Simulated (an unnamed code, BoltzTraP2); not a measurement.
# CSO: band edges, effective masses and transport, part 2 of 4

How do electrons and holes move in CSO? Find the band edges, their curvature and the transport coefficients against doping.

unnamed code; DFT PBEsol, scalar-relativistic, plane waves, PAW.

So far, gap on the ground-state mesh (eV): step 2 (a first look on a coarse mesh) 4.92; step 3 (relaxing cell and atoms, k-mesh 6×6×6) 4.91.

## 4. Relaxing the structure

Gaps and masses hang on the geometry, which is therefore relaxed at this level first.

Contents of input.yaml:

```yaml
crystal:
  lattice:
    - [2.667506446, -3.4898943146, -0.0015137975]
    - [2.667506446, 3.4898943146, -0.0015137975]
    - [-0.9573099888, 0.0, 4.1159499487]
  atoms:
    - { symbol: C, position: [0.5809015439, 0.5809015439, 0.2492011593] }
    - { symbol: S, position: [0.3167715143, 0.3167715143, 0.9965427328] }
    - { symbol: O, position: [0.7781379418, 0.7781379418, 0.4375351079] }
kpoints:
  mp_grid: { grid: [6, 6, 6] }
hamiltonian:
  xc: pbesol
scf:
  occupations: { method: gaussian, width: 0.02 }
output:
  forces: true
  stress: true
  eigenvalues: true
  write_density: true
  write_potential: true
  elf: true
  volumetric_format: npy
relax:
  adjacent_minimum: "off"
  f_tol: 0.005
  max_steps: 80
  cell: { stress_tol: 0.05 }
```

Command:

```sh
$ dft run input.yaml --threads 2 --pin off --max-ram 5120MiB --backend cpu --events-out ev --progress --plain --runs-dir out
```

Numbers of over 12 decimals in the logs are rounded to 6 here.

Output:

```text
[...]
Crystal: 3 atoms, lattice volume = 76.623 Å³
Basis set: ecut = 420 eV, 1489 PW (Γ), exchange–correlation on 60×60×60 points (8 copies of the dense FFT grid, shifted against one another)
Bands: 12, of which v1, the nominal top of the filled ones, is band 8 counted from 1 (7 counted from 0)
Symmetry: 2 space group operations
[...]
k-points: 68 of 216 (time reversal used)
[...]
SCF iter   1: F=—  HF=-1691.287952 eV  |F-HF|=—  |Δ(HF+E_count)|=         —  Δρ=6.37e-3  dr2=4.14e-2  ethr=1.77e-3  ⟨swp⟩=6.0  Hψ=5963  notcnv=0
[...]
SCF iter   7: F=-1691.280651 eV  HF=-1691.280651 eV  |F-HF|=1.62e-7  |Δ(HF+E_count)|=   5.06e-6  Δρ=8.91e-6  dr2=3.73e-8  ethr=6.25e-10  ⟨swp⟩=11.9  Hψ=6685  notcnv=0
SCF 1 converged in 7 iterations: F = -1691.280651 eV  dr2 = 3.73e-8
[...]
relax step   1: F+E_penalty+E_count = -1691.28065143 eV  Δ(F+E_penalty+E_count) = +0.000e0 eV  max|allowed force component| = 1.106e-3 eV/Å  Δτ_max = 0.0000 Å  P = -0.032 GPa  Ω = 76.623 Å³  (7 SCF iters, dr2 threshold 1.00e-7 eV, accepted)
Crystal: 3 atoms, lattice volume = 76.423 Å³
Basis set: ecut = 420 eV, 1479 PW (Γ), exchange–correlation on 60×60×60 points (8 copies of the dense FFT grid, shifted against one another)
[...]
SCF iter   6: F=-1691.281225 eV  HF=-1691.281225 eV  |F-HF|=8.92e-10  |Δ(HF+E_count)|=   1.28e-8  Δρ=2.17e-6  dr2=2.08e-9  ethr=1.96e-10  ⟨swp⟩=6.6  Hψ=5022  notcnv=0
SCF 2 converged in 6 iterations: F = -1691.281225 eV  dr2 = 2.08e-9
relax step   2: F+E_penalty+E_count = -1691.28122520 eV  Δ(F+E_penalty+E_count) = -5.738e-4 eV  max|allowed force component| = 1.592e-3 eV/Å  Δτ_max = 0.0037 Å  P = -0.024 GPa  Ω = 76.423 Å³  energy of the carried Pulay correction = +3.297e-4 eV  (6 SCF iters, dr2 threshold 3.14e-8 eV, accepted)
Crystal: 3 atoms, lattice volume = 75.387 Å³
Basis set: ecut = 420 eV, 1455 PW (Γ), exchange–correlation on 60×60×60 points (8 copies of the dense FFT grid, shifted against one another)
[...]
SCF iter   7: F=-1691.283609 eV  HF=-1691.283609 eV  |F-HF|=8.81e-10  |Δ(HF+E_count)|=   1.81e-8  Δρ=2.42e-6  dr2=3.03e-9  ethr=1.40e-10  ⟨swp⟩=8.1  Hψ=4805  notcnv=0
SCF 3 converged in 7 iterations: F = -1691.283609 eV  dr2 = 3.03e-9
relax step   3: F+E_penalty+E_count = -1691.28360927 eV  Δ(F+E_penalty+E_count) = -2.384e-3 eV  max|allowed force component| = 4.870e-3 eV/Å  Δτ_max = 0.0057 Å  P = +0.018 GPa  Ω = 75.387 Å³  energy of the carried Pulay correction = +2.068e-3 eV  (7 SCF iters, dr2 threshold 2.24e-8 eV, accepted)
[... from here on, the SCF cycles and remarks between the steps are left out ...]
relax step   4: F+E_penalty+E_count = -1691.28365207 eV  Δ(F+E_penalty+E_count) = -4.281e-5 eV  max|allowed force component| = 2.126e-3 eV/Å  Δτ_max = 0.0079 Å  P = +0.008 GPa  Ω = 75.386 Å³  energy of the carried Pulay correction = +2.091e-3 eV  (6 SCF iters, dr2 threshold 6.85e-9 eV, accepted)
relax step   5: F+E_penalty+E_count = -1691.28221611 eV  Δ(F+E_penalty+E_count) = +1.436e-3 eV  max|allowed force component| = 2.350e-3 eV/Å  Δτ_max = 0.0000 Å  P = -0.024 GPa  Ω = 75.386 Å³  stress off target by 8.52e-2 GPa  SCF on the basis re-selected at this cell (its energy is not comparable with the rows above)  (7 SCF iters)
relax step   6: F+E_penalty+E_count = -1691.28400274 eV  Δ(F+E_penalty+E_count) = -1.787e-3 eV  max|allowed force component| = 6.419e-3 eV/Å  Δτ_max = 0.0084 Å  P = +0.009 GPa  Ω = 74.576 Å³  energy of the carried Pulay correction = +1.385e-3 eV  (6 SCF iters, dr2 threshold 1.82e-8 eV, accepted)
relax step   7: F+E_penalty+E_count = -1691.28404458 eV  Δ(F+E_penalty+E_count) = -4.184e-5 eV  max|allowed force component| = 1.943e-3 eV/Å  Δτ_max = 0.0004 Å  P = -0.002 GPa  Ω = 74.556 Å³  energy of the carried Pulay correction = +1.422e-3 eV  (5 SCF iters, dr2 threshold 2.57e-9 eV, accepted)
relax step   8: F+E_penalty+E_count = -1691.28293654 eV  Δ(F+E_penalty+E_count) = +1.108e-3 eV  max|allowed force component| = 2.058e-3 eV/Å  Δτ_max = 0.0000 Å  P = -0.016 GPa  Ω = 74.556 Å³  stress off target by 6.15e-2 GPa  SCF on the basis re-selected at this cell (its energy is not comparable with the rows above)  (7 SCF iters)
relax step   9: F+E_penalty+E_count = -1691.28363125 eV  Δ(F+E_penalty+E_count) = -6.947e-4 eV  max|allowed force component| = 7.814e-4 eV/Å  Δτ_max = 0.0026 Å  P = -0.012 GPa  Ω = 74.241 Å³  energy of the carried Pulay correction = +5.530e-4 eV  (6 SCF iters, dr2 threshold 9.46e-9 eV, accepted)
relax step  10: F+E_penalty+E_count = -1691.28405441 eV  Δ(F+E_penalty+E_count) = -4.232e-4 eV  max|allowed force component| = 2.946e-3 eV/Å  Δτ_max = 0.0020 Å  P = -0.013 GPa  Ω = 74.009 Å³  energy of the carried Pulay correction = +9.445e-4 eV  (8 SCF iters, accepted)
[...]
SCF iter   7: F=-1691.283178 eV  HF=-1691.283178 eV  |F-HF|=1.68e-11  |Δ(HF+E_count)|=  1.37e-10  Δρ=1.27e-7  dr2=4.98e-12  ethr=1.00e-12  ⟨swp⟩=6.0  Hψ=3670  notcnv=0
SCF 11 converged in 7 iterations: F = -1691.283178 eV  dr2 = 4.98e-12
relax step  11: F+E_penalty+E_count = -1691.28317780 eV  Δ(F+E_penalty+E_count) = +8.766e-4 eV  max|allowed force component| = 2.900e-3 eV/Å  Δτ_max = 0.0000 Å  P = -0.019 GPa  Ω = 74.009 Å³  stress off target by 4.34e-2 GPa  SCF on the basis re-selected at this cell (its energy is not comparable with the rows above)  (7 SCF iters)
[...]
SCF converged after 7 iterations
Free energy (F): -1691.283178 eV
[...]
Internal energy: -1691.283178 eV  (E = F + TS)
E sigma→0 (E₀):  -1691.283178 eV
Fermi energy:    0.864453 eV
[...]
--- Forces (eV/Å), atoms counted from 1 ---
  atom   1  C      0.00162121     0.00000000     0.00177335
  atom   2  S      0.00127817     0.00000000     0.00073385
  atom   3  O     -0.00289965     0.00000000    -0.00250785
  max |Σ_I F_I| component: 6.51e-7 eV/Å
--- Stress (GPa, compression-positive) ---
        0.000647       0.000000      -0.009362
        0.000000      -0.043449       0.000000
       -0.009365       0.000000      -0.015482
  P = ⅓ Tr σ = -0.0194 GPa (-0.194 kbar)
--- Band table (eV; the first three rows and the last of 68) ---
  k-point 0: bands = [... 4 lower, -5.8264, -5.6089, -1.7133, -1.7057, 3.3328, 3.3440, 4.0105, 6.9421]
  k-point 1: bands = [... 4 lower, -5.8461, -5.7079, -1.8082, -1.6814, 3.3753, 3.4552, 4.4985, 6.9233]
  k-point 2: bands = [... 4 lower, -5.8583, -5.8494, -1.9953, -1.6163, 3.4608, 3.7852, 5.5535, 6.9039]
  k-point 67: bands = [... 4 lower, -6.1647, -6.1244, -2.1327, -2.0993, 4.1201, 4.1533, 5.9712, 7.8762]
--- Relaxed structure (8 steps of the walk, 8 accepted, 3 SCFs on fresh bases) ---
[...]
cell:  # Å, volume = 74.0091 Å³
    - [2.728133, -3.328414, -0.033036]
    - [2.728133, 3.328414, -0.033036]
    - [-1.027723, 0.0, 4.087674]
  atoms:
    - { symbol: C, position: [0.580782, 0.580782, 0.249696] }
    - { symbol: S, position: [0.318487, 0.318487, 0.990529] }
    - { symbol: O, position: [0.776542, 0.776542, 0.443054] }
```

It took 31 s on 2 threads of Intel Xeon Platinum 8488C (Sapphire Rapids), shared host; peak memory 0.48 GiB.

Relaxation path:

| step | energy less that of the first step (eV) | largest force component (eV/Å) | pressure (GPa) | volume (Å³) |
| --- | --- | --- | --- | --- |
| 1 | 0.0000 | 0.0011 | -0.03 | 76.62 |
| 2 | -0.0006 | 0.0016 | -0.02 | 76.42 |
| 3 | -0.0030 | 0.0049 | 0.02 | 75.39 |
| 4 | -0.0030 | 0.0021 | 0.01 | 75.39 |
| 5* | -0.0016 | 0.0024 | -0.02 | 75.39 |
| 6 | -0.0034 | 0.0064 | 0.01 | 74.58 |
| 7 | -0.0034 | 0.0019 | 0.00 | 74.56 |
| 8* | -0.0023 | 0.0021 | -0.02 | 74.56 |
| 9 | -0.0030 | 0.0008 | -0.01 | 74.24 |
| 10 | -0.0034 | 0.0029 | -0.01 | 74.01 |
| 11* | -0.0025 | 0.0029 | -0.02 | 74.01 |

Relaxation steps marked * repeat the geometry before them on a plane-wave basis chosen anew for their cell, so energy and pressure can jump there.

Forces are held to the 2 operations that the run works with; a distortion that breaks them can't arise in this run.

```csv
cell as run,before,after,change
a (Å),4.393,4.304,-2.0 %
b (Å),4.393,4.304,-2.0 %
c (Å),4.226,4.215,-0.3 %
α (°),97.93,99.32,+1.4 %
β (°),97.93,99.32,+1.4 %
γ (°),105.21,101.32,-3.7 %
volume (Å³/atom),25.54,24.67,-3.4 %
```

The atoms that moved most (Å, as changes of fractional coordinates times the final cell):

```
atom      dx     dy      dz  length
  S2   0.016  0.000  -0.025   0.029
  O3  -0.014  0.000   0.023   0.027
```

The relaxed structure:

```cif
data_structure
_symmetry_space_group_name_H-M 'P 1'
_symmetry_Int_Tables_number 1
_cell_length_a 4.3037
_cell_length_b 4.3037
_cell_length_c 4.2149
_cell_angle_alpha 99.324
_cell_angle_beta 99.324
_cell_angle_gamma 101.316
_cell_volume 74.01
loop_
_atom_site_label
_atom_site_type_symbol
_atom_site_fract_x
_atom_site_fract_y
_atom_site_fract_z
_atom_site_occupancy
C1 C 0.58078 0.58078 0.24970 1
S2 S 0.31849 0.31849 0.99053 1
O3 O 0.77654 0.77654 0.44305 1
```

This step gave:

| Quantity | Value |
| --- | --- |
| free energy | -1691.2832 eV |
| pressure | -0.01943 GPa |
| energy per atom | -563.7611 eV |
| volume per atom | 24.67 Å³ |
| CBM k | 0.1667, -0.1667, 0 |
| gap on the ground-state mesh | 4.874 eV |
| direct gap on the ground-state mesh | 5.012 eV |

Valence density in the ac plane of the conventional cell at fractional y = 0.000, with atoms of C and S and O within 0.2 Å of it. It is the smooth field of the valence electrons, not physical close to the nuclei.

Ten steps, logarithmic in the rise over the least value, from '0' (0.0 e/Å³) to '9' (6.1 e/Å³), each cell a mean:
```
135655653100000
124566531000000
013444310001110
111222100124432
100000001357863
100000123589974
000011245799963
000123467788641
002345677764310
013566676542100
024654665320000
```
Columns run along a (5.5 Å), rows up along c (4.2 Å), edges of the conventional cell, whose origin can differ from the input's. Atoms in or near the plane, at fractional coordinates: C at (0.58, 0.25), S at (0.32, 0.99), O at (0.78, 0.44).

ELF in the ac plane of the conventional cell at fractional y = 0.000, with atoms of C and S and O within 0.2 Å of it. It is the smooth field of the valence electrons, not physical close to the nuclei.

Ten even steps from '0' (0.00) to '9' (0.90), each cell a mean:
```
389834776310000
169989974100000
037999851002420
004776410147874
100221001479997
200000124686798
100123466785797
003666773488873
037988883376530
169975798653100
389931588630000
```
Columns run along a (5.5 Å), rows up along c (4.2 Å), edges of the conventional cell, whose origin can differ from the input's. Atoms in or near the plane, at fractional coordinates: C at (0.58, 0.25), S at (0.32, 0.99), O at (0.78, 0.44).

Electrostatic potential energy in the ac plane of the conventional cell at fractional y = 0.000, with atoms of C and S and O within 0.2 Å of it. With pseudopotentials it is smooth inside the atoms' cores, unlike the true potential.

Ten even steps from '_' (-54 eV) to '@' (6 eV), each cell a mean:
```
@@@@**::----==%%@@@@@@@@@@@@@@
@@@@##==--==##@@@@@@@@@@@@@@@@
@@@@%%%%##%%@@@@@@@@@@@@@@@@@@
@@@@@@@@@@@@@@@@@@@@@@@@@@@@@@
@@@@@@@@@@@@@@@@@@@@%%++==##@@
@@@@@@@@@@@@@@@@@@%%==__..++@@
@@@@@@@@@@@@@@%%++--..__::##@@
@@@@@@@@@@@@%%==____..==**@@@@
@@@@@@@@##****::____++%%@@@@@@
@@@@@@**--::--==--++%%@@@@@@@@
@@@@##------::**%%%%@@@@@@@@@@
```
Columns run along a (5.5 Å; values clipped at the 3rd and 97th percentile), rows up along c (4.2 Å), edges of the conventional cell, whose origin can differ from the input's. Atoms in or near the plane, at fractional coordinates: C at (0.58, 0.25), S at (0.32, 0.99), O at (0.78, 0.44).

## 5. Tighter thresholds

The runs that follow take small differences, which need a base closer to rest than an ordinary relaxation gives.

Contents of input.yaml:

```yaml
crystal:
  lattice:
    - [2.7281333572, -3.3284144238, -0.0330364129]
    - [2.7281333572, 3.3284144238, -0.0330364129]
    - [-1.0277229617, 0.0, 4.0876738656]
  atoms:
    - { symbol: C, position: [0.5807815986, 0.5807815986, 0.2496955663] }
    - { symbol: S, position: [0.318487346, 0.318487346, 0.990529362] }
    - { symbol: O, position: [0.7765420554, 0.7765420554, 0.4430540717] }
kpoints:
  mp_grid: { grid: [6, 6, 6] }
hamiltonian:
  xc: pbesol
scf:
  occupations: { method: fixed }
output:
  forces: true
  stress: true
  eigenvalues: true
relax:
  adjacent_minimum: "off"
  f_tol: 0.001
  max_steps: 60
  cell: { stress_tol: 0.01 }
```

Output:

```text
[...]
Crystal: 3 atoms, lattice volume = 74.009 Å³
Basis set: ecut = 420 eV, 1423 PW (Γ), exchange–correlation on 60×60×60 points (8 copies of the dense FFT grid, shifted against one another)
Bands: 12, of which v1, the nominal top of the filled ones, is band 8 counted from 1 (7 counted from 0)
Symmetry: 2 space group operations
[...]
k-points: 68 of 216 (time reversal used)
[...]
--- Relaxed structure (14 steps of the walk, 12 accepted, 3 SCFs on fresh bases) ---
[...]
cell:  # Å, volume = 73.0233 Å³
    - [2.737880, -3.274118, -0.038353]
    - [2.737880, 3.274118, -0.038353]
    - [-1.039361, 0, 4.087635]
  atoms:
    - { symbol: C, position: [0.580721, 0.580721, 0.249838] }
    - { symbol: S, position: [0.319235, 0.319235, 0.988863] }
    - { symbol: O, position: [0.775855, 0.775855, 0.444578] }
[key lines of the parts left out:]
SCF converged after 7 iterations
Free energy (F): -1691.283362 eV
Fermi energy:    -1.490299 eV
P = ⅓ Tr σ = -0.0014 GPa (-0.014 kbar)
```

Elapsed: 47 s, on 2 threads; peak memory 0.43 GiB.

Relaxation path:

```csv
step,energy less that of the first step (eV),largest force component (eV/Å),pressure (GPa),volume (Å³)
1,0.0000,0.0028,-0.02,74.01
2,-0.0002,0.0012,-0.01,73.92
3,-0.0009,0.0030,0.00,73.58
4,-0.0010,0.0016,0.00,73.54
5,-0.0010,0.0012,0.00,73.51
6,-0.0007,0.1278,0.30,73.50
7,-0.0010,0.0002,0.00,73.51
8,-0.0010,0.0005,0.00,73.51
9*,-0.0001,0.0002,-0.02,73.51
10,-0.0003,0.0008,-0.01,73.38
11,0.0005,0.3275,0.06,73.20
12,-0.0005,0.0003,0.00,73.24
13,-0.0007,0.0003,0.00,73.13
14*,-0.0001,0.0006,0.00,73.13
15,-0.0003,0.0006,0.00,73.03
16,-0.0003,0.0005,0.00,73.02
17*,-0.0002,0.0004,0.00,73.02
```

Relaxation steps marked * repeat the geometry before them on a plane-wave basis chosen anew for their cell, so energy and pressure can jump there. Relaxation steps 6, 11 were tried and not accepted.

The run keeps the 2 symmetry operations that it works with, so distortions that break them were not tested.

```
     cell as run  before   after  change
           a (Å)   4.304   4.268  -0.8 %
           b (Å)   4.304   4.268  -0.8 %
           c (Å)   4.215   4.218  +0.1 %
           α (°)   99.32   99.60  +0.3 %
           β (°)   99.32   99.60  +0.3 %
           γ (°)  101.32  100.19  -1.1 %
volume (Å³/atom)   24.67   24.34  -1.3 %
```

The relaxed structure:

```xyz
3
Lattice="2.7379 -3.2741 -0.0384 2.7379 3.2741 -0.0384 -1.0394 0.0000 4.0876" Properties=species:S:1:pos:R:3 pbc="T T T"
C     2.9202    0.0000    0.9767
S     0.7203    0.0000    4.0176
O     3.7863    0.0000    1.7578
```

Numbers from this step:

```yaml
free_energy: -1691.2834 eV
pressure: -0.001439 GPa
volume_per_atom: 24.34 Å³
gap_on_the_ground_state_mesh: 4.862 eV
direct_gap_on_the_ground_state_mesh: 5.005 eV
```

The cell shrank by 1.3 % in volume. From the first step to the last the energy fell by 0.000 eV, across changes of basis, and the largest move was 0.009 Å (S2).

## 6. Bands over the whole zone

Transport needs the bands over the whole zone. They are solved at fixed density on 10×10×10 points, with empty bands.

Contents of input.yaml:

```yaml
crystal:
  lattice:
    - [2.7378795343, -3.274118353, -0.0383530766]
    - [2.7378795343, 3.274118353, -0.0383530766]
    - [-1.0393611129, 0.0, 4.0876353856]
  atoms:
    - { symbol: C, position: [0.5807211213, 0.5807211213, 0.2498381571] }
    - { symbol: S, position: [0.3192348096, 0.3192348096, 0.9888628567] }
    - { symbol: O, position: [0.7758550691, 0.7758550691, 0.4445779862] }
kpoints:
  mp_grid: { grid: [6, 6, 6] }
  band_path:
    path:
      - [[0.0, 0.0, 0.0], [-0.5, 0.5, 0.0], [-0.5, 0.5, 0.5], [0.0, 0.0, 0.5], [0.0, 0.0, 0.0]]
      - [[-0.5, 0.0, 0.5], [0.0, 0.0, 0.0], [-0.5, 0.0, 0.0]]
    npoints: 8
hamiltonian:
  xc: pbesol
scf:
  occupations: { method: gaussian, width: 0.01 }
  n_extra_bands: 9
output:
  eigenvalues: true
  boltztrap: { nscf_kmesh: [10, 10, 10] }
checkpoint:
  read: start.run
  write: ck
  compress: false
  write_wavefunctions: false
  write_every: 100000
```

Output:

```text
Warning: checkpoint.read: basis.xc_grid differs: saved 2, current 1 (points along each axis for each point of the dense box; where the key is left out runs that use forces, runs that use the stress, dielectric runs by a finite field, finite-displacement phonons, runs of phonons.displacement_patterns under a GGA or a meta-GGA, phonons by method: dfpt, dielectric runs by the response, runs on support functions, runs on [...]
[...]
Crystal: 3 atoms, lattice volume = 73.023 Å³
Basis set: ecut = 420 eV, 1399 PW (Γ)
Bands: 17, of which v1, the nominal top of the filled ones, is band 8 counted from 1 (7 counted from 0)
Symmetry: 2 space group operations
[...]
k-points: 68 of 216 (time reversal used)
[...]
SCF iter   3: F=-1691.283454 eV  HF=-1691.283454 eV  |F-HF|=1.16e-9  |Δ(HF+E_count)|=   3.61e-9  Δρ=2.46e-6  dr2=2.91e-9  ethr=1.00e-10  ⟨swp⟩=1.0  Hψ=2584  notcnv=0
SCF 1 converged in 3 iterations: F = -1691.283454 eV  dr2 = 2.91e-9
[...]
NSCF: frozen V_eff on 50 k-points
[...]
SCF converged after 3 iterations
Free energy (F): -1691.283454 eV
[...]
Internal energy: -1691.283454 eV  (E = F + TS)
E sigma→0 (E₀):  -1691.283454 eV
Fermi energy:    0.940517 eV
[...]
--- Band table (eV; the first three rows and the last of 68) ---
  k-point 0: bands = [... 4 lower, -5.7476, -5.5296, -1.6413, -1.6274, 3.4028, 3.4084, 4.0990, 7.0469, ... 5 higher]
  k-point 1: bands = [... 4 lower, -5.7601, -5.6289, -1.7284, -1.6058, 3.4419, 3.5193, 4.5891, 7.0272, ... 5 higher]
  k-point 2: bands = [... 4 lower, -5.7788, -5.7661, -1.9129, -1.5336, 3.5201, 3.8475, 5.6530, 7.0013, ... 5 higher]
  k-point 67: bands = [... 4 lower, -6.0976, -6.0581, -2.0572, -2.0388, 4.2188, 4.2324, 6.0277, 8.0522, ... 5 higher]
```

Elapsed: 10 s, on 2 threads; peak memory 0.47 GiB; 20 s of CPU time.

This step gave:

```yaml
free_energy: -1691.2835 eV
energy_per_atom: -563.7612 eV
```

Electronic bands along the path, in eV, zero at the Fermi level of the run; v1 is the highest filled band, c1 the lowest empty one:

```csv
point,v2,v1,c1,c2,c3,c4
Γ,-2.58,-2.57,2.46,2.47,3.16,6.11
halfway,-2.67,-2.58,2.50,2.57,4.35,6.02
Y,-2.64,-2.58,2.48,2.85,4.58,6.38
halfway,-2.81,-2.80,2.90,3.06,4.89,6.68
M,-3.00,-2.98,3.28,3.29,5.09,7.11
halfway,-2.94,-2.70,2.95,3.24,5.48,6.34
A,-2.94,-2.44,2.62,3.09,5.61,6.02
halfway,-2.76,-2.51,2.54,2.73,4.14,6.07
Γ,-2.58,-2.57,2.46,2.47,3.16,6.11
jump to L2,-2.65,-2.59,2.49,2.85,4.58,6.34
halfway,-2.67,-2.59,2.50,2.58,4.36,6.01
Γ,-2.58,-2.57,2.46,2.47,3.16,6.11
halfway,-2.76,-2.50,2.54,2.72,4.12,6.08
V2,-2.92,-2.43,2.61,3.07,5.58,6.02
```

The electronic bands as a text plot (rows in eV, shown from -3.0 to 6.9 only; labels by their first letter):

```
    6.7 |             +++     ++   +
    6.3 |      +++++++          +++            ++++
    5.9 |++++++                    ++++++++++++    ++++++++++++++
    5.5 |                      ++++ ++++                       ++
    5.1 |              ++++++++         +                     +
    4.7 |      ++++++++                  +     ++++          +
    4.2 |     +                           +        +        +
    3.8 |   ++                             +        +++    +
    3.4 | ++             ++++++++           ++         + ++
    3.0 |+       +++++++++    ++++++++++++    ++        +    ++++
    2.6 |++++++++++++++            ++++++++++++++++++++++++++++++
    2.2 |
    1.8 |
    1.3 |
    0.9 |
    0.5 |
    0.1 |
   -0.3 |
   -0.7 |
   -1.1 |
   -1.5 |
   -2.0 |
   -2.4 |***********               ************       ***********
   -2.8 | ***********************************  ********* ********
         Γ         Y       M          A      Γ|L        Γ       V
```

The path shows an indirect gap of 4.85 eV (valence top at V2, conduction bottom between Γ and Y). The least direct gap is 4.99 eV.

(Part 2 of 4 ends here.)

[Launcher and loader lines and one remark on files are left out of these logs.]

[Logs are printed without paths, hosts, clocks, repeated set-up lines and the standing remarks that a program may print on its own settings, such as how far it seeks lower states.]

[Hosts, paths, dates, database ids (printed as entryN), source tags and the programs' standing remarks are cut or masked in the printed files.]
